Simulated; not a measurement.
## H_i (4-fold void) in YPO4 (I4_1/amd), charge +1

Wanted: the geometry of H_i (4-fold void) at charge +1 in YPO4 (I4_1/amd), and the states that it brings. We take a cell of 96 host atoms with 1 H put in.

Main program and level: unnamed code; plane-wave PAW DFT, LDA; relaxation and single points of a defect supercell at fixed charge in a uniform background.

**1. Set-up**

The cell holds 97 atoms: 16 Y, 16 P, 64 O and 1 H. Its edges and angles: a = 11.329 Å, b = 11.329 Å, c = 11.329 Å, α = 106.1°, β = 106.1°, γ = 116.5°. It derives from YPO4 (space group I4_1/amd). Nearest the centre at fractional (0.438, 0.661, 0.473): H97 at 0.00 Å, O77 at 1.92 Å, O10 at 1.92 Å, O33 at 1.92 Å, O91 at 1.92 Å, Y26 at 2.29 Å, Y85 at 2.29 Å, O44 at 2.73 Å. The cell carries charge +1.

The host's dielectric constants go in as inputs: (3.21, 3.21, 3.63) for the electrons alone, (8.66, 8.66, 9.87) with the ions, from a response run on this crystal (DFPT, PBEsol) at that run's own cell.

The cell's shortest repeat is 11.3 Å.

**2. Geometry, LDA**

Each atom starts 0.05 Å or so off its site in a random direction: a symmetric start keeps its symmetry, and would miss off-centre moves and Jahn–Teller distortions. Forces are taken at the zone centre alone. The cell holds 1 electron fewer than the neutral one, with a uniform background that keeps it neutral on the whole.

Contents of qp1.relax_smeared/input.yaml:

```yaml
crystal:
  lattice:
    - [-3.40600161, 3.40600161, 2.98066011]
    - [3.40600161, -3.40600161, 2.98066011]
    - [3.40600161, 3.40600161, -2.98066011]
  atoms:
    - { symbol: "Y", position: [0.0, 0.0, 0.0] }
    - { symbol: "Y", position: [0.75, 0.25, 0.5] }
    - { symbol: P, position: [0.25, 0.75, 0.5] }
    - { symbol: P, position: [0.5, 0.5, 0.0] }
    - { symbol: O, position: [0.16269246, 0.33892027, 0.82377219] }
    - { symbol: O, position: [0.08892027, 0.76514807, 0.67622781] }
    - { symbol: O, position: [0.08892027, 0.41269246, 0.32377219] }
    - { symbol: O, position: [0.51514807, 0.33892027, 0.17622781] }
    - { symbol: O, position: [0.66107973, 0.48485193, 0.82377219] }
    - { symbol: O, position: [0.58730754, 0.91107973, 0.67622781] }
    - { symbol: O, position: [0.23485193, 0.91107973, 0.32377219] }
    - { symbol: O, position: [0.66107973, 0.83730754, 0.17622781] }
  supercell: [2, 2, 2]
  defects:
    - { interstitial: { symbol: H, position: [0.4375, 0.660759, 0.473259] } }
total_charge: 1
basis:
  ecutwfc: 420
  xc_grid: 2
hamiltonian:
  xc: lda
kpoints:
  mp_grid: { grid: [1, 1, 1] }
scf:
  occupations: { method: fermi_dirac, width: 0.01 }
  max_iter: 100
output:
  forces: true
  charged_corrections: { epsilon: [3.21, 3.21, 3.63], static_epsilon: [8.66, 8.66, 9.87] }
relax:
  f_tol: 0.01
  max_steps: 80
  random_displacement: { amplitude: 0.05, seed: 7 }
checkpoint:
  write: "../qp1.relax_smeared.run"
  compress: false
  write_wavefunctions: true
  write_every: 100000
```

Launch:

```
$ dft run input.yaml --threads 4 --pin off --max-ram 7536MiB --backend cpu --events-out ev --progress --plain --runs-dir out
```

Numbers of over 12 decimals in the logs are rounded to 6 here.

Log:

```text
[... repeated set-up lines and file paths are left out, and long positions are rounded to six places ...]
Engine: dft, x86_64-unknown-linux-gnu
Pseudopotentials: kind: paw
Pseudopotential: Y, paw, valence charge 11, recommended cutoff 420 eV (normal), Y.paw
Pseudopotential: P, paw, valence charge 5, recommended cutoff 420 eV (normal), P.paw
Pseudopotential: O, paw, valence charge 6, recommended cutoff 420 eV (normal), O.paw
Pseudopotential: H, paw, valence charge 1, recommended cutoff 420 eV (normal), H.paw
Functional definition: SPW92
  exchange = slater_x
  correlation = pw_c
Crystal: 97 atoms, lattice volume = 1106.502 Å³
Basis set: ecut = 420 eV, 21583 PW (Γ), exchange–correlation on 160×160×160 points (8 copies of the dense FFT grid, shifted against one another)
Bands: 417, of which v1, the nominal top of the filled ones, is band 320 counted from 1 (319 counted from 0)
Symmetry: 1 space group operations
k-points: 1
Non-local potential: Y, projectors of the file, l = 0: 3, l = 1: 2, l = 2: 2, l = 3: 1
Non-local potential: P, projectors of the file, l = 0: 2, l = 1: 2, l = 2: 2
Non-local potential: O, projectors of the file, l = 0: 2, l = 1: 2, l = 2: 1
Non-local potential: H, projectors of the file, l = 0: 2, l = 1: 1
PAW form: soft (Blöchl's): semilocal exchange-correlation on the pseudo side does not see the compensation charge
PAW frozen core: Y, regenerated for the run's functional, and the local potential with it (the file was generated under x = pbe(κ = 0.804, μ = 0.219515), c = pbe(β = 0.066725))
PAW frozen core: P, regenerated for the run's functional, and the local potential with it (the file was generated under x = pbe(κ = 0.804, μ = 0.219515), c = pbe(β = 0.066725))
PAW frozen core: O, regenerated for the run's functional, and the local potential with it (the file was generated under x = pbe(κ = 0.804, μ = 0.219515), c = pbe(β = 0.066725))
PAW one-centre angular grid: Y, 590 points (default); XC on 64 Gauss nodes
PAW one-centre angular grid: P, 110 points (default); XC on 64 Gauss nodes
PAW one-centre angular grid: O, 110 points (default); XC on 64 Gauss nodes
PAW one-centre angular grid: H, 110 points (default); XC on 64 Gauss nodes
Initial density: superposition of atomic densities (neutral atoms scaled as one to the charged cell's electrons: chi_scale 0, normalization atom), corrected by the library's trained network
Initial wavefunctions: pseudopotential atomic-orbital guess
Functional: x = slater, c = lda
SCF iter   1: F=—  HF=-107241.435290 eV  |F-HF|=—  |Δ(HF+E_count)|=         —  Δρ=1.49e-2  dr2=3.03e0  ethr=1.77e-3  ⟨swp⟩=6.0  Hψ=1924  notcnv=0  defer=70
preconditioner: auto → Resta (q_TF=auto, 2.490 Å⁻¹)  ε∞=3.7  [insulator: Δε(μ)=2.590 eV  Ē_g=16.658 eV  σ=0.010 eV  W_gap=1.00  n_scr=296 (ndim 8)  ℏωp=27.5 eV  f_vac=0.029  D(μ)=0.00/eV (n_scr^D=0)  ε∞_Penn≈3.7]
SCF iter   2: F=—  HF=-107240.621124 eV  |F-HF|=—  |Δ(HF+E_count)|=   8.14e-1  Δρ=5.47e-3  dr2=4.22e-1  ethr=4.74e-4  ⟨swp⟩=3.0  Hψ=682  notcnv=0  defer=92
SCF iter   3: F=—  HF=-107240.498747 eV  |F-HF|=—  |Δ(HF+E_count)|=   1.22e-1  Δρ=2.17e-3  dr2=6.70e-2  ethr=6.59e-5  ⟨swp⟩=6.0  Hψ=533  notcnv=0  defer=92
SCF iter   4: F=—  HF=-107240.477446 eV  |F-HF|=—  |Δ(HF+E_count)|=   2.13e-2  Δρ=7.88e-4  dr2=5.45e-3  ethr=1.05e-5  ⟨swp⟩=4.0  Hψ=732  notcnv=0  defer=92
SCF iter   5: F=—  HF=-107240.476548 eV  |F-HF|=—  |Δ(HF+E_count)|=   8.98e-4  Δρ=5.26e-4  dr2=2.68e-3  ethr=8.51e-7  ⟨swp⟩=2.0  Hψ=631  notcnv=0  defer=92
SCF iter   6: F=—  HF=-107240.475935 eV  |F-HF|=—  |Δ(HF+E_count)|=   6.12e-4  Δρ=1.08e-4  dr2=1.15e-4  ethr=4.19e-7  ⟨swp⟩=2.0  Hψ=626  notcnv=0  defer=92
SCF iter   7: F=—  HF=-107240.477235 eV  |F-HF|=—  |Δ(HF+E_count)|=   1.30e-3  Δρ=7.65e-5  dr2=5.38e-5  ethr=1.80e-8  ⟨swp⟩=2.0  Hψ=629  notcnv=0  defer=92
SCF iter   8: F=-107240.477224 eV  HF=-107240.477225 eV  |F-HF|=5.05e-7  |Δ(HF+E_count)|=   1.04e-5  Δρ=1.29e-5  dr2=1.99e-6  ethr=3.91e-10  ⟨swp⟩=4.0  Hψ=1567  notcnv=0
SCF 1 converged in 8 iterations: F = -107240.477224 eV  dr2 = 1.99e-6
  greatest PAW one-centre occupation: 0.993 electrons in one spin orbital (limit 2), on the Y atom at site 36 (counted from 0), in its partial waves of l = 0
relax step   1: F+E_penalty+E_count = -107240.47722433 eV  Δ(F+E_penalty+E_count) = +0.000e0 eV  max|allowed force component| = 4.393e0 eV/Å  Δτ_max = 0.0000 Å  (8 SCF iters, dr2 threshold 2.50e-6 eV, accepted)
[... the SCF cycles and remarks between the steps are left out from here to the last step ...]
relax step   2: F+E_penalty+E_count = -107243.84143371 eV  Δ(F+E_penalty+E_count) = -3.364e0 eV  max|allowed force component| = 3.010e0 eV/Å  Δτ_max = 0.1970 Å  (7 SCF iters, dr2 threshold 1.00e-4 eV, accepted)
relax step   3: F+E_penalty+E_count = -107245.58120194 eV  Δ(F+E_penalty+E_count) = -1.740e0 eV  max|allowed force component| = 2.250e0 eV/Å  Δτ_max = 0.1987 Å  (6 SCF iters, dr2 threshold 1.00e-4 eV, accepted)
relax step   4: F+E_penalty+E_count = -107246.37388935 eV  Δ(F+E_penalty+E_count) = -7.927e-1 eV  max|allowed force component| = 9.979e-1 eV/Å  Δτ_max = 0.1956 Å  (6 SCF iters, dr2 threshold 1.00e-4 eV, accepted)
relax step   5: F+E_penalty+E_count = -107246.64227360 eV  Δ(F+E_penalty+E_count) = -2.684e-1 eV  max|allowed force component| = 7.866e-1 eV/Å  Δτ_max = 0.1302 Å  (5 SCF iters, dr2 threshold 1.00e-4 eV, accepted)
relax step   6: F+E_penalty+E_count = -107246.70881967 eV  Δ(F+E_penalty+E_count) = -6.655e-2 eV  max|allowed force component| = 3.686e-1 eV/Å  Δτ_max = 0.0547 Å  (5 SCF iters, dr2 threshold 1.00e-4 eV, accepted)
relax step   7: F+E_penalty+E_count = -107246.70944354 eV  Δ(F+E_penalty+E_count) = -6.239e-4 eV  max|allowed force component| = 2.813e-1 eV/Å  Δτ_max = 0.1168 Å  (5 SCF iters, dr2 threshold 2.98e-5 eV, accepted)
relax step   8: F+E_penalty+E_count = -107246.70264063 eV  Δ(F+E_penalty+E_count) = +6.803e-3 eV  max|allowed force component| = 4.300e-1 eV/Å  Δτ_max = 0.1373 Å  (6 SCF iters, dr2 threshold 1.74e-5 eV, rejected (line search))
relax step   9: F+E_penalty+E_count = -107246.72924091 eV  Δ(F+E_penalty+E_count) = -1.980e-2 eV  max|allowed force component| = 1.014e-1 eV/Å  Δτ_max = 0.0681 Å  (7 SCF iters, accepted)
relax step  10: F+E_penalty+E_count = -107246.73018059 eV  Δ(F+E_penalty+E_count) = -9.397e-4 eV  max|allowed force component| = 2.027e-1 eV/Å  Δτ_max = 0.0211 Å  (5 SCF iters, dr2 threshold 1.34e-6 eV, accepted)
relax step  11: F+E_penalty+E_count = -107246.73164929 eV  Δ(F+E_penalty+E_count) = -1.469e-3 eV  max|allowed force component| = 4.242e-2 eV/Å  Δτ_max = 0.0340 Å  (5 SCF iters, dr2 threshold 5.34e-6 eV, accepted)
relax step  12: F+E_penalty+E_count = -107246.73229272 eV  Δ(F+E_penalty+E_count) = -6.434e-4 eV  max|allowed force component| = 1.205e-2 eV/Å  Δτ_max = 0.0071 Å  (6 SCF iters, dr2 threshold 1.12e-7 eV, accepted)
SCF iter   1: F=—  HF=-107246.731072 eV  |F-HF|=—  |Δ(HF+E_count)|=         —  Δρ=7.78e-5  dr2=4.47e-5  ethr=3.97e-8  ⟨swp⟩=5.0  Hψ=1002  notcnv=0  defer=87
SCF iter   2: F=—  HF=-107246.732348 eV  |F-HF|=—  |Δ(HF+E_count)|=   1.28e-3  Δρ=3.80e-5  dr2=9.45e-6  ethr=6.98e-9  ⟨swp⟩=2.0  Hψ=650  notcnv=0  defer=87
SCF iter   3: F=—  HF=-107246.732345 eV  |F-HF|=—  |Δ(HF+E_count)|=   2.57e-6  Δρ=1.53e-5  dr2=1.86e-6  ethr=1.48e-9  ⟨swp⟩=2.0  Hψ=634  notcnv=0  defer=87
SCF iter   4: F=—  HF=-107246.732345 eV  |F-HF|=—  |Δ(HF+E_count)|=   4.56e-7  Δρ=3.17e-6  dr2=1.14e-7  ethr=2.90e-10  ⟨swp⟩=2.0  Hψ=569  notcnv=0  defer=87
SCF iter   5: F=-107246.732345 eV  HF=-107246.732345 eV  |F-HF|=6.11e-9  |Δ(HF+E_count)|=   2.09e-8  Δρ=9.98e-7  dr2=1.08e-8  ethr=1.56e-11  ⟨swp⟩=4.0  Hψ=1188  notcnv=0
SCF 13 converged in 5 iterations: F = -107246.732345 eV  dr2 = 1.08e-8
relax step  13: F+E_penalty+E_count = -107246.73234464 eV  Δ(F+E_penalty+E_count) = -5.192e-5 eV  max|allowed force component| = 4.110e-3 eV/Å  Δτ_max = 0.0009 Å  (5 SCF iters, accepted)
NSCF: frozen V_eff on 1 k-points
the band table was solved once a step of the walk had ended and its energy, with any forces and stress, was formed, with the checks that follow a solve (1719 applications of the Hamiltonian). They found nothing against the state; [...]
SCF converged after 5 iterations
Free energy (F): -107246.732345 eV
Harris-Foulkes:  -107246.732345 eV  (|F-HF|=6.11e-9)
Internal energy: -107246.732345 eV  (E = F + TS)
E sigma→0 (E₀):  -107246.732345 eV
Fermi energy:    9.873850 eV
--- Per-component energies (eV) ---
  E_band       = -2262.912608
  E_kinetic    = 17518.549841
  E_local      = -33370.482479  (includes V_loc(G=0)·N_el)
  E_nonlocal   = 4569.381375
  E_hartree    = 11347.254013
  E_xc         = -8453.638895
  E_vxc        = -10232.861946  (∫ρ·V_xc dr)
  E_paw        = -61688.353859  (= ΣΔE_a)
  E_vpaw       = -3442.170892  (= ΣTr[D̂ρ^β])
  E_aug_tail   = 0.163758  (compensation charges beyond the density's cutoff)
  E_ewald      = -37182.960072
  E_core_change = 13.353972  (= ΣΔE_core)
  E_smearing   = -0.000000  (= −TS)
  E_closure    = 0.000000  (closes the sum)
  E_deformation_potential = 16.949108  (in the stress; not in F)
  Σ components = -107246.732345   (vs F -107246.732345, Δ=0.00e0)
--- Forces (eV/Å), atoms counted from 1 ---
  atom   1  Y      0.00034333    -0.00113310    -0.00072734
  atom   2  Y      0.00138217    -0.00209902     0.00050906
  [... 7 atoms left out ...]
  atom  10  O      0.00020731     0.00141926     0.00008218
  [... 15 atoms left out ...]
  atom  26  Y      0.00309881     0.00228345    -0.00178180
  [... 6 atoms left out ...]
  atom  33  O     -0.00114431    -0.00186387    -0.00055298
  [... 6 atoms left out ...]
  atom  40  P      0.00116901     0.00114469     0.00122761
  [... 3 atoms left out ...]
  atom  44  O     -0.00046094     0.00179858     0.00064450
  [... 32 atoms left out ...]
  atom  77  O      0.00037098    -0.00016167     0.00000528
  [... 7 atoms left out ...]
  atom  85  Y      0.00011701     0.00035272     0.00009341
  [... 5 atoms left out ...]
  atom  91  O     -0.00155744    -0.00334565    -0.00070089
  [... 3 atoms left out ...]
  atom  95  O     -0.00248513     0.00082572    -0.00215881
  [... 1 atom left out ...]
  atom  97  H      0.00058489     0.00167653     0.00096391
  max |Σ_I F_I| component: 1.41e-5 eV/Å
--- Charged-cell corrections in eV (Makov–Payne, q = +1.000 e, ε = [8.660, 8.660, 9.870]) ---
  F (periodic)     = -107246.732345  (uncorrected; the corrections below are reported, never added to it)
  E_corr1          = +0.221909  (monopole, q²α_M/2ε̄L, of the cell on which ε is isotropic)
  F Makov-Payne    = -107246.510436  (F + E_corr1; no measured alignment; for a localised charge, not one spread in a band: unchecked)
  no potential alignment in this run, which stands beside a crystal: run the host's input off dft write-host-input, and read the two finished runs by dft place-levels (neither reads a slab, a wire or a sheet, whose cell leaves a vacuum)
--- Band table (eV) ---
  k-point 0: bands = ["-32.6854", "-32.6377", "-32.5515", "-32.5394", [... 409 left out ...] "16.7209", "16.7761", "16.7868", "16.8132"]
--- Relaxed structure (13 steps of the walk, 12 accepted, 0 SCFs on fresh bases) ---
  F+E_penalty+E_count = -107246.73234464 eV   max|allowed force component| = 4.110e-3 eV/Å
  atoms:
    - { symbol: Y, position: [0.001001, -0.000508, 0.000423] }
    - { symbol: Y, position: [0.373882, 0.122704, 0.247888] }
    [... 7 atoms left out ...]
    - { symbol: O, position: [0.295364, 0.453803, 0.337705] }
    [... 15 atoms left out ...]
    - { symbol: Y, position: [0.374551, 0.622099, 0.245992] }
    [... 6 atoms left out ...]
    - { symbol: O, position: [0.351398, 0.740099, 0.436635] }
    [... 6 atoms left out ...]
    - { symbol: P, position: [0.251493, 0.750648, 0.505182] }
    [... 3 atoms left out ...]
    - { symbol: O, position: [0.255039, 0.675455, 0.598848] }
    [... 32 atoms left out ...]
    - { symbol: O, position: [0.579542, 0.665615, 0.408563] }
    [... 7 atoms left out ...]
    - { symbol: Y, position: [0.500443, 0.491227, 0.493897] }
    [... 5 atoms left out ...]
    - { symbol: O, position: [0.521165, 0.715689, 0.630757] }
    [... 3 atoms left out ...]
    - { symbol: O, position: [0.621042, 0.976763, 0.675178] }
    [... 1 atom left out ...]
    - { symbol: H, position: [0.452888, 0.715570, 0.546754] }
```

Run time: 58 s. Hardware: 4 threads of Intel Xeon 6975P-C (Granite Rapids), shared host; peak memory 1.7 GiB; 3.5 min of CPU time.

Relaxation path:

| step | energy less that of the first step (eV) | largest force component (eV/Å) |
| --- | --- | --- |
| 1 | 0.0000 | 4.3928 |
| 2 | -3.3642 | 3.0096 |
| 3 | -5.1040 | 2.2502 |
| 4 | -5.8967 | 0.9979 |
| 5 | -6.1650 | 0.7866 |
| 6 | -6.2316 | 0.3686 |
| 7 | -6.2322 | 0.2813 |
| 8 | -6.2254 | 0.4300 |
| 9 | -6.2520 | 0.1014 |
| 10 | -6.2530 | 0.2027 |
| 11 | -6.2544 | 0.0424 |
| 12 | -6.2551 | 0.0121 |
| 13 | -6.2551 | 0.0041 |

Relaxation step 8 was tried and not accepted.

The atoms that moved most (Å, from the sites as typed, ahead of the random displacement, the mean shift of all atoms taken out):

| atom | dx | dy | dz | length |
| --- | --- | --- | --- | --- |
| H97 | 0.765 | 0.234 | -0.019 | 0.800 |
| O91 | 0.006 | -0.432 | 0.103 | 0.444 |
| O33 | 0.006 | 0.329 | -0.037 | 0.331 |
| O95 | 0.206 | -0.027 | 0.069 | 0.219 |
| O94 | -0.122 | -0.027 | -0.060 | 0.139 |
| P87 | 0.102 | -0.063 | 0.065 | 0.136 |
| O44 | 0.127 | 0.017 | -0.043 | 0.135 |
| O29 | -0.109 | 0.016 | 0.045 | 0.119 |

The largest force component ends at 0.0041 eV/Å, within the tolerance of 0.01 eV/Å. The energy fell by 6.26 eV, counted from the randomly displaced start.

Neighbours of H97 at the end:

| atom | distance (Å) |
| --- | --- |
| O91 | 1.046 |
| O33 | 1.624 |
| P87 | 2.154 |
| O44 | 2.356 |
| O95 | 2.356 |
| P40 | 2.430 |
| O77 | 2.512 |
| O10 | 2.576 |

Among the atoms that came to bonding distance: O91–H97 1.05 Å (from 1.92).

(Continued in part 2 of 2.)

[Logs are printed without paths, hosts, clocks, repeated set-up lines and the standing remarks that a program may print on its own settings, such as how far it seeks lower states.]

[Hosts, paths, dates, database ids (printed as entryN), source tags and the programs' standing remarks are cut or masked in the printed files.]

[A defect's name tells the site on which it was built; relaxed atoms can leave that site.]

[For some hosts the program warned that the k-mesh of the response run may be too coarse for force constants and the static dielectric constant; such warnings are not shown here.]
